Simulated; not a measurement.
# Al_Mg (0) in a 90-atom cell of MgAl2C2 (P-3m1), part 2 of 2

Wanted: the geometry of Al_Mg at charge 0 in MgAl2C2 (P-3m1), and the states that it brings. We take a cell of 90 host atoms with 1 Mg taken out and 1 Al put in.

Plane-wave PAW DFT, r2SCAN; relaxation and single points of a defect supercell.

So far: Starting point; Relaxation, r2SCAN.

## (3) Single point

Level of this step: plane-wave PAW DFT, r2SCAN; single point of a neutral defect supercell on the structure relaxed with r2SCAN.

This run also reports how far each state near the gap is spread, and the spin density at the nuclei.

q0_M1.point/input.yaml

```yaml
crystal:
  checkpoint: "../q0_M1.relax.run"
  host: checkpoint
basis:
  ecutwfc: 500
  xc_grid: 2
hamiltonian:
  xc: r2scan
kpoints:
  mp_grid: { grid: [1, 1, 1], shift: [0.25, 0.25, 0.25] }
magnetization:
  spin_polarized: true
  initial_magnetization: 1
  spin_locking: { lock_magnetization: hard }
scf:
  occupations: { method: fixed }
  max_iter: 100
output:
  forces: true
  eigenvalues: true
  charged_corrections:
    epsilon: [7.68, 7.68, 8.94]
    static_epsilon: [16.33, 16.33, 31.71]
    defect_position: [0.666667, 0.666667, 0.5]
  eigenstates: { localisation: true }
  populations: true
  efg: {}
  band_densities: [{ bands: [v1, v1] }, { bands: [c1, c1] }]
  write_density: true
  write_potential: true
  volumetric_format: npy
checkpoint:
  read: "../q0_M1.relax.run"
  write: "../q0_M1.point.run"
  compress: false
  write_wavefunctions: false
  write_every: 100000
```

On the command line:

```
> dft run input.yaml --threads 4 --pin off --max-ram 6594MiB --backend cpu --events-out ev --progress --plain --runs-dir out
```

Numbers of over 12 decimals in the logs are rounded to 6 here.

Output:

```text
[...]
crystal.checkpoint: the structure is that of <dir>, a `relax` run, at its step 9: its result, under r2scan at a charge of 0 e; 90 atoms read, 0 with a starting moment; crystal.structure_sha256 for this input is
[...]
Crystal: 90 atoms, lattice volume = 1025.693 Å³
Basis set: ecut = 500 eV, 25975 PW (Γ), exchange–correlation on 150×150×180 points (8 copies of the dense FFT grid, shifted against one another)
Bands: 303, of which v1, the nominal top of the filled ones, is band 213 counted from 1 (212 counted from 0)
Symmetry: 1 space group operations
[...]
k-points: 1
[...]
Stability of the state it starts from, as read at its close in the collinear treatment: not read, because the mixer in use, unlike msr1, does not test its closes by its own steps (another_mixer); its run was given moments
Starting moments: Σ|m| = 1 μB on 90 of 90 sites; this step starts from the density that it was given
[...]
SCF iter   1: F=—  HF=-61820.726394 eV  |F-HF|=—  |Δ(HF+E_count)|=         —  Δρ=3.24e-7 (↑3.06e-7 ↓3.24e-7)  dr2=4.60e-9  dr2_τ=1.17e-11  dr2_m=1.46e-11  M=1.000 μB ∫|m|=1.188 μB  β_m=1.20  ethr=3.43e-12  ⟨swp⟩=3.0  Hψ=1424  notcnv=0
[...]
SCF iter   2: F=-61820.726394 eV  HF=-61820.726394 eV  |F-HF|=2.09e-9  |Δ(HF+E_count)|=   1.48e-9  Δρ=2.50e-7 (↑2.46e-7 ↓2.50e-7)  dr2=2.79e-9  dr2_τ=6.21e-12  dr2_m=1.63e-12  M=1.000 μB ∫|m|=1.188 μB  ethr=1.08e-12  ⟨swp⟩=5.0  Hψ=2158  notcnv=0
SCF 1 converged in 2 iterations: F = -61820.726394 eV  dr2 = 2.79e-9
[...]
this state was not tested for a lower state beside it, because the mixer in use, unlike msr1, does not test its closes by its own steps (another_mixer; see scf.mixing.algorithm and scf.lower_state_search)
SCF converged after 2 iterations
Magnetization: 1.0000 μB (213.0000 up, 212.0000 down)
Absolute magnetization: 1.1928 μB (∫|ρ↑−ρ↓|, with the PAW one-centre terms)
[...]
Per-site moments (μB) at R_I (Å): [(0.00289044, 1.021961), (0.00218269, 0.825829), (0.00208997, 0.825920), [... 87 left out ...]
Free energy (F): -61820.726394 eV
[...]
Internal energy: -61820.726394 eV  (E = F + TS)
E sigma→0 (E₀):  -61820.726394 eV
Fermi energy:    10.899124 (↑ 10.899124, ↓ 8.324650) eV
[...]
--- Forces (eV/Å), atoms counted from 1 ---
  atom   1  Mg     0.00060590     0.00336248    -0.00402126
  atom   2  Al    -0.00690749     0.00667186     0.00355332
  [... 42 atoms left out ...]
  atom  45  C     -0.00552024     0.01292571    -0.00333987
  [... 1 atom left out ...]
  atom  47  Al     0.00437962     0.00380661    -0.00602361
  [... 1 atom left out ...]
  atom  49  C      0.00577249    -0.00629807     0.00002727
  [... 5 atoms left out ...]
  atom  55  C     -0.00847482     0.01041474    -0.00822160
  [... 17 atoms left out ...]
  atom  73  Al     0.00622715    -0.01197208     0.00258143
  [... 5 atoms left out ...]
  atom  79  C     -0.00270694    -0.00538516    -0.00290679
  [... 5 atoms left out ...]
  atom  85  C     -0.00839421     0.00905292    -0.00269691
  atom  86  Al     0.00224019    -0.00431780     0.00077933
  atom  87  Al    -0.00081548     0.00500709    -0.00732650
  [... 1 atom left out ...]
  atom  89  C      0.00443946    -0.00015063     0.00193332
  [... 1 atom left out ...]
  max |Σ_I F_I| component: 2.18e-2 eV/Å
--- PAW observables at the nuclei: V_zz in 10²¹ V/m², potentials from the cell's mean, atoms counted from 1 ---
  [... 88 lines on atoms farther from the defect left out ...]
  atom  45  C  V_zz =    +1.246617   η = 0.6815   by run symmetry: allowed
            electrostatic potential = -416.778606 V   contact ρ = 865.556599 e/Å³   contact ρ_s (e/Å³): all electrons +0.102869, valence +0.092847
  [... 2 lines on atoms farther from the defect left out ...]
  atom  47  Al V_zz =    +2.249117   η = 0.2607   by run symmetry: allowed
[...]
atom  49  C  V_zz =    +1.264283   η = 0.6538   by run symmetry: allowed
[...]
atom  55  C  V_zz =    +1.135699   η = 0.0397   by run symmetry: allowed
[...]
atom  73  Al V_zz =    +2.274517   η = 0.4525   by run symmetry: allowed
[...]
atom  79  C  V_zz =    +1.125868   η = 0.0484   by run symmetry: allowed
[...]
atom  85  C  V_zz =    +1.263122   η = 0.6481   by run symmetry: allowed
[...]
atom  86  Al V_zz =    -0.425165   η = 0.3269   by run symmetry: allowed
[...]
atom  87  Al V_zz =    +2.232789   η = 0.2456   by run symmetry: allowed
[...]
atom  89  C  V_zz =    +1.244306   η = 0.6767   by run symmetry: allowed
[...]
--- Band table (eV) ---
[...]
--- Löwdin populations: 90 sites ---
  site symbol       q [e]    m [muB]
     0     Mg      8.3633     0.0029
     1     Al      2.3433     0.0179
  [... 42 atoms left out ...]
    44      C      5.2658     0.0014
  [... 1 atom left out ...]
    46     Al      2.2616     0.0152
  [... 1 atom left out ...]
    48      C      5.2641     0.0004
  [... 5 atoms left out ...]
    54      C      5.2687     0.0048
  [... 17 atoms left out ...]
    72     Al      2.2612     0.0189
  [... 5 atoms left out ...]
    78      C      5.2698     0.0056
  [... 5 atoms left out ...]
    84      C      5.2640    -0.0002
    85     Al      2.2002     0.0321
    86     Al      2.2615     0.0159
  [... 1 atom left out ...]
    88      C      5.2644     0.0021
  [... 1 atom left out ...]
  spilling = 0.010111 (of n_electrons = 425.000000)
--- Band densities, each state counted as filled ---
  window                                       electrons  max residual (eV)  cut levels
  bands: [v1, v1]                    1.000000 + 1.000000             4.8e-6           0
  bands: [c1, c1]                    1.000000 + 1.000000             4.9e-6           0
```

The job ended after 67 s (4 threads of Arm Neoverse V2, shared host; peak memory 3.9 GiB).

States next to the filling edge at the first k-point, on the run's own zero (eigenstates.tsv). The participation number counts the atoms that a state is spread over, of 90; bands count from 0.

| spin | band | energy (eV) | occupation | participation | largest share on | share |
| --- | --- | --- | --- | --- | --- | --- |
| down | 206 | 7.740 | 1.00 | 55.6 | C59 | 0.03 |
| down | 207 | 7.842 | 1.00 | 56.5 | C10 | 0.03 |
| down | 208 | 8.031 | 1.00 | 55.6 | C10 | 0.03 |
| down | 209 | 8.226 | 1.00 | 52.6 | C84 | 0.03 |
| down | 210 | 8.287 | 1.00 | 45.3 | C30 | 0.04 |
| down | 211 | 8.325 | 1.00 | 47.1 | C9 | 0.04 |
| down | 212 | 10.998 | 0.00 | 85.1 | Al86 | 0.02 |
| down | 213 | 11.117 | 0.00 | 80.2 | Al86 | 0.04 |
| down | 214 | 11.405 | 0.00 | 83.3 | Al86 | 0.02 |
| down | 215 | 11.452 | 0.00 | 81.9 | Al86 | 0.03 |
| down | 216 | 11.557 | 0.00 | 80.4 | Al86 | 0.04 |
| up | 207 | 7.837 | 1.00 | 56.4 | C10 | 0.03 |
| up | 208 | 8.025 | 1.00 | 55.7 | C10 | 0.03 |
| up | 209 | 8.226 | 1.00 | 52.6 | C84 | 0.03 |
| up | 210 | 8.291 | 1.00 | 43.4 | C30 | 0.05 |
| up | 211 | 8.323 | 1.00 | 44.9 | C9 | 0.04 |
| up | 212 | 10.899 | 1.00 | 85.0 | Al86 | 0.02 |
| up | 213 | 11.047 | 0.00 | 80.7 | Al86 | 0.04 |
| up | 214 | 11.333 | 0.00 | 82.6 | Al86 | 0.02 |
| up | 215 | 11.386 | 0.00 | 82.7 | Al86 | 0.02 |
| up | 216 | 11.492 | 0.00 | 81.3 | Al86 | 0.04 |
| up | 217 | 11.687 | 0.00 | 35.8 | Al86 | 0.13 |

Under r2SCAN at one point at (¼, ¼, ¼), the highest filled state is spin up, spread over 85 of 90 atoms, and the lowest empty one, 0.10 eV above it, is spin down, spread over 85 of 90 atoms.

Valence electrons by atom (Löwdin), nearest atoms first, with the excess over far atoms of the same element, which can also hold differences between inequivalent host sites (the log counts sites from 0):

| atom | distance from the centre (Å) | electrons | excess |
| --- | --- | --- | --- |
| Al86 | 0.02 | 2.200 | -0.142 |
| C85 | 2.41 | 5.264 | -0.099 |
| C49 | 2.42 | 5.264 | -0.099 |
| C89 | 2.42 | 5.264 | -0.098 |
| C45 | 2.42 | 5.266 | -0.097 |
| C79 | 2.43 | 5.270 | -0.093 |
| C55 | 2.44 | 5.269 | -0.094 |
| Al73 | 2.80 | 2.261 | -0.081 |

The atoms' spheres hold 0.16 of the 1 μB, none over 0.02 μB.

Contact couplings A = (2/3) μ0 ge μB gN μN ρs / (2S h), for each element's most abundant magnetic isotope:

| atom | isotope | distance from the centre (Å) | contact spin density (e/Å³) | A (MHz) |
| --- | --- | --- | --- | --- |
| Al86 | 27Al | 0.02 | 0.385 | 66.5 |
| C34 | 13C | 5.72 | 0.131 | 21.7 |
| C80 | 13C | 5.71 | 0.122 | 20.4 |
| C39 | 13C | 4.19 | 0.122 | 20.3 |
| C70 | 13C | 5.73 | 0.120 | 20.0 |
| C79 | 13C | 2.43 | 0.119 | 19.9 |
| C24 | 13C | 5.72 | 0.117 | 19.5 |
| C65 | 13C | 4.21 | 0.114 | 19.0 |
| C54 | 13C | 5.72 | 0.113 | 18.9 |
| C74 | 13C | 4.64 | 0.111 | 18.5 |

Valence density in the ab plane at fractional z = 0.500, through the centre, with atoms of Mg and Al within 0.45 Å of it. It is the smooth field of the valence electrons, not physical close to the nuclei.

Ten steps, logarithmic in the rise over the least value, from '0' (0 e/Å³) to '9' (26 e/Å³), each cell a mean:
```
8400000388610000178720000058
2000000243000000133100000023
0000000000000000000000000000
0000000000000000000000000000
0000000000000000000000000000
0100000000110000000000000000
6630000026630000000000000003
9730000279830000000000000038
8400000488500000000000000058
2000000243000000000000000024
0000000000000000000000000000
0000000000000000000000000000
0000000000000000000000000000
1100000000100000000110000000
6620000026630000015651000003
9720000279830000059961000038
8400000488610000179730000158
2000000243000000134100000024
0000000000000000000000000000
0000000000000000000000000000
0000000000000000000000000000
1100000000110000000110000000
7630000026740000015751000003
9730000279840000059961000038
```
Columns run along a (10.1 Å), rows up along b (10.1 Å). Atoms in or near the plane, at fractional coordinates: Mg at (0.00, 0.00), Mg at (0.00, 0.33), Mg at (0.00, 0.67), Mg at (0.33, 0.00), Mg at (0.33, 0.33), Mg at (0.33, 0.67), Mg at (0.67, 0.00), Mg at (0.67, 0.33), Al at (0.67, 0.67).

Electrostatic potential energy in the ab plane at fractional z = 0.500, through the centre, with atoms of Mg and Al within 0.45 Å of it. With pseudopotentials it is smooth inside the atoms' cores, unlike the true potential.

Ten even steps from '_' (-64 eV) to '@' (11 eV), each cell a mean:
```
..**%%@@@@@@%%**..__==%%@@@@@@@@##::__--##@@@@@@@@%%==__
##%%@@@@@@@@%%##****%%@@@@@@@@@@%%****%%@@@@@@@@@@%%##**
@@@@@@@@@@@@@@@@%%@@@@@@@@@@@@@@@@@@@@@@@@@@@@@@@@@@@@@@
@@@@@@@@@@@@@@@@@@@@@@@@@@@@@@@@@@@@@@@@@@@@@@@@@@@@@@@@
@@@@@@@@@@@@@@@@@@@@@@@@@@@@@@@@@@@@@@@@@@@@@@@@@@@@@@@@
%%##%%@@@@@@@@@@@@%%%%%%@@@@@@@@@@@@%%####%%@@@@@@@@@@@@
----**%%@@@@@@@@##==::**%%@@@@@@@@##########@@@@@@@@%%**
__..##@@@@@@@@##::____**%%@@@@@@%%##%%%%####@@@@@@@@**..
..++%%@@@@@@%%++..__==%%@@@@@@@@####%%####@@@@@@@@%%==__
##%%@@@@@@@@%%##****%%@@@@@@@@%%########@@@@@@@@@@%%**++
@@@@@@@@@@@@@@@@@@@@@@@@@@@@@@@@%%%%%%@@@@@@@@@@@@@@%%@@
@@@@@@@@@@@@@@@@@@@@@@@@@@@@@@@@@@@@@@@@@@@@@@@@@@@@@@@@
@@@@@@@@@@@@@@@@@@@@@@@@@@@@@@@@@@@@@@@@@@@@@@@@@@@@@@@@
%%##%%@@@@@@@@@@@@%%%%%%@@@@@@@@@@@@@@%%%%%%@@@@@@@@@@@@
----##%%@@@@@@@@##==--**%%@@@@@@@@%%++--==##@@@@@@@@%%**
__::##@@@@@@@@##::____**%%@@@@@@%%==____--%%@@@@@@@@**..
..**%%@@@@@@%%**..__==%%@@@@@@@@##::__::##@@@@@@@@%%==__
##%%@@@@@@@@%%##++**%%@@@@@@@@@@%%****##@@@@@@@@@@%%**++
@@@@@@@@@@@@@@%%%%@@@@@@@@@@@@@@@@%%@@@@@@@@@@@@@@@@%%@@
@@@@@@@@@@@@@@@@@@@@@@@@@@@@@@@@@@@@@@@@@@@@@@@@@@@@@@@@
@@@@@@@@@@@@@@@@@@@@@@@@@@@@@@@@@@@@@@@@@@@@@@@@@@@@@@@@
%%##%%@@@@@@@@@@@@%%%%%%%%@@@@@@@@@@%%%%##%%@@@@@@@@@@@@
----**%%@@@@@@@@##==::++%%@@@@@@@@%%++::==##@@@@@@@@%%**
__..##@@@@@@@@##::____++%%@@@@@@%%==____--%%@@@@@@@@**..
```
Columns run along a (10.1 Å; values clipped at the 3rd and 97th percentile), rows up along b (10.1 Å). Atoms in or near the plane, at fractional coordinates: Mg at (0.00, 0.00), Mg at (0.00, 0.33), Mg at (0.00, 0.67), Mg at (0.33, 0.00), Mg at (0.33, 0.33), Mg at (0.33, 0.67), Mg at (0.67, 0.00), Mg at (0.67, 0.33), Al at (0.67, 0.67).

From the caveats of place-levels on the r2SCAN run of this state at one point at (¼, ¼, ¼), each cut to its opening words:

- charge 0 (1 μB): a band-filling correction moves a carrier to the host's band edge, which changes its energy by -0.104 eV
- charge 0 (1 μB): its displacements don't fall off away from the defect: farther atoms stand 0.018 Å off the host's places
- charge 0 (1 μB): flagged: stability check not made

## (4) Outcome

* charge: 0
* total moment: 1.00 μB, locked in the input
* energy gained in the first finished relaxation of this state as set up: 4.35 eV, from the randomly displaced start
* largest displacement from the ideal sites: 0.09 Å
* neighbours of Al86: C 2.40, C 2.42, C 2.42, C 2.42, C 2.44, C 2.44 Å
* move of Al86 off its site: 0.02 Å
* highest filled state at the first k-point: spin up, spread over 85 of 90 atoms
* lowest empty state at the first k-point: 0.10 eV above it, spin down, spread over 85 of 90 atoms

At charge 0 the cell relaxes by 4.35 eV from its start (a figure that depends in part on that start) in its first finished relaxation; after the last one (r2SCAN) atoms stand up to 0.09 Å from the ideal sites; at the first k-point the highest filled state is spread over 85 of 90 atoms and the lowest empty one lies 0.10 eV above it. place-levels (r2SCAN) holds charge 0 at 1 μB, and puts (+1/0) at 2.17 eV (with band filling) above the valence top, with a gap of 2.13 eV. The energy fell by 4.354 eV from the randomly displaced start; against the sites as typed, C89 ends farthest off, by 0.09 Å, once the mean shift is taken out. Under r2SCAN at one point at (¼, ¼, ¼), the place-levels run that reads this state adds a band-filling term of -0.10 eV, which it does where it finds carriers beyond a band edge of the host. Under r2SCAN the spin or a carrier reads as spread out; as far as it is, those hyperfine couplings shrink as the cell grows and aren't those of a centre alone. Limits: one k-point off the zone centre stands for the whole zone; r2SCAN makes the gap too small and tends to spread out bound carriers.

[Logs are printed without paths, hosts, clocks, repeated set-up lines and the standing remarks that a program may print on its own settings, such as how far it seeks lower states.]

[Hosts, paths, dates, database ids (printed as entryN), source tags and the programs' standing remarks are cut or masked in the printed files.]

[A defect's name tells the site on which it was built; relaxed atoms can leave that site.]

[For some hosts the program warned that the k-mesh of the response run may be too coarse for force constants and the static dielectric constant; such warnings are not shown here.]
